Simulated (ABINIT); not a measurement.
A series of runs on Al2O3 (Corundum).

```cif
data_structure
_symmetry_space_group_name_H-M 'P 1'
_symmetry_Int_Tables_number 1
_cell_length_a 5.1302
_cell_length_b 5.1302
_cell_length_c 5.1302
_cell_angle_alpha 55.287
_cell_angle_beta 55.287
_cell_angle_gamma 55.287
_cell_volume 85.02
loop_
_atom_site_label
_atom_site_type_symbol
_atom_site_fract_x
_atom_site_fract_y
_atom_site_fract_z
_atom_site_occupancy
Al1 Al 0.35216 0.35216 0.35216 1
Al2 Al 0.14784 0.14784 0.14784 1
Al3 Al 0.64784 0.64784 0.64784 1
Al4 Al 0.85216 0.85216 0.85216 1
O5 O 0.55668 0.94332 0.25000 1
O6 O 0.25000 0.55668 0.94332 1
O7 O 0.94332 0.25000 0.55668 1
O8 O 0.44332 0.05668 0.75000 1
O9 O 0.75000 0.44332 0.05668 1
O10 O 0.05668 0.75000 0.44332 1
```

The cell and positions come from the Crystallography Open Database and are kept as given unless a step says otherwise.

Binding of the lowest exciton below the direct gap on several meshes. The term is the screened Coulomb energy of one cell of the mesh. Program: ABINIT 10.8.3.

```csv
run,mesh cell's Coulomb term (eV),binding (eV)
10×10×10,0.2911,0.398
6×6×6,0.4851,0.526
4×4×4,0.7277,0.737
```

Fit the values against the mesh cell's Coulomb term by a straight line and predict the withheld run, 8×8×8 (mesh cell's Coulomb term = 0.3639). How good is the prediction?

Least squares: the means are x = 0.5013 and y = 0.554 eV; Σ(x − x̄)(y − ȳ) = 0.07472 and Σ(x − x̄)² = 0.09572, so the slope is 0.7807.

binding: 0.162 +0.7807 x eV, with an r.m.s. residual of 0.010 eV. It predicts 0.446 eV; the run gave 0.441 eV, a miss of −0.005 eV, 1 % of the range of the series. The prediction is good.

The binding follows the mesh's own term while the mesh is too coarse to resolve the exciton, and levels off only beyond that, so no converged binding can be read from this line.

Limits: not at the basis limit.

Wall times in the study that this comes from, which may hold more runs than are used here (ABINIT, PBE, Al2O3, 10 atoms, cutoff 36 Ha), all on 4 MPI ranks of Arm Neoverse V2, shared host:

| run | k-mesh | bands | empty bands | screening cutoff | wall time |
| --- | --- | --- | --- | --- | --- |
| SCF | 6×6×6 | – | – | – | 77 s |
| states at fixed density | 4×4×4 | 137 | – | – | 1.9 min |
| BSE | 4×4×4 | 25 | 1 | 3 Ha | 7.3 s |
| states at fixed density | 6×6×6 | 36 | – | – | 53 s |
| BSE | 6×6×6 | 25 | 1 | 3 Ha | 30 s |
| states at fixed density | 8×8×8 | 36 | – | – | 1.9 min |
| BSE | 8×8×8 | 25 | 1 | 3 Ha | 2.2 min |
| states at fixed density | 10×10×10 | 36 | – | – | 3.2 min |
| BSE | 10×10×10 | 25 | 1 | 3 Ha | 8.2 min |

Each time is that of one step. Some steps read the files of earlier runs, which need not all be listed here.

[Paths, hosts, dates, memory and timing lines, banners, echoed tables and standing remarks are left out of the program output.]

[Logs are printed without paths, hosts, clocks, repeated set-up lines and the standing remarks that a program may print on its own settings, such as how far it seeks lower states.]

[Runs of the session that timed out or met a known fault of the program may be left out.]

[Hosts, paths, dates, database ids (printed as entryN), source tags and the programs' standing remarks are cut or masked in the printed files.]

[G0W0 gaps are taken among the corrected bands and points alone; a level outside them can change the order at an edge.]

[Where the unnamed code stands beside ABINIT at settings called matched, ABINIT's density can come from a denser mesh and the files from another edition; pairs whose starting gaps differed by over 0.03 eV were left out, so agreement reads better than it is.]
